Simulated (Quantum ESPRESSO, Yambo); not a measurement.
Planning a run of Yambo 5.3.0 on LiTaO3 (R3c). The input:

```
HF_and_locXC
gw0
dyson
ppa
em1d
rim_cut
RandQpts= 1000000
RandGvec= 1 RL
EXXRLvcs= 72 Ry
VXCRLvcs= 288 Ry
Chimod= "HARTREE"
% BndsRnXp
 1 | 125 |
%
NGsBlkXp= 7.5 Ry
% LongDrXp
 1 | 1 | 1 |
%
% GbndRnge
 1 | 64 |
%
DysSolver= "n"
ExtendOut
PPAPntXp= 27.21138 eV
% QPkrange
 1 | 1 | 33 | 36 |
%
GTermKind= "BG"
GTermEn= 40.81708 eV
```

```sh
OMP_NUM_THREADS=2 mpirun -n 2 yambo -F gw3.in -J gw3,gw1_W -C gw3 > gw3.log
```

The stored states that it reads are on a 4×4×4 mesh. It takes space group R3c (No. 161, trigonal). Conventional cell: a = 5.154 Å, b = 5.154 Å, c = 13.783 Å, α = 90.00°, β = 90.00°, γ = 120.00°. Nearest to Li lie 6 O at 2.04 to 2.31 Å. Nearest to Ta lie 6 O at 1.91 to 2.07 Å. O has 2 Ta at 1.91 to 2.07 Å and 2 Li at 2.04 to 2.31 Å nearest. Farther neighbours and most contacts between anions are not listed.

Question: Estimate wall time and host memory on 2 MPI ranks of Arm Neoverse V2, shared host.

It took 22 s; on shared hardware allow 11 s to 45 s. Peak host memory was 2.2 GiB.

The screening grows as filled bands × empty bands × pairs of k points, times the square of the screening basis for the matrix.

[Paths, hosts, dates, memory and timing lines, banners, echoed tables and standing remarks are left out of the program output.]

[Logs are printed without paths, hosts, clocks, repeated set-up lines and the standing remarks that a program may print on its own settings, such as how far it seeks lower states.]

[Runs of the session that timed out or met a known fault of the program may be left out.]

[Hosts, paths, dates, database ids (printed as entryN), source tags and the programs' standing remarks are cut or masked in the printed files.]

[This study's Quantum ESPRESSO runs used version 7.5.]
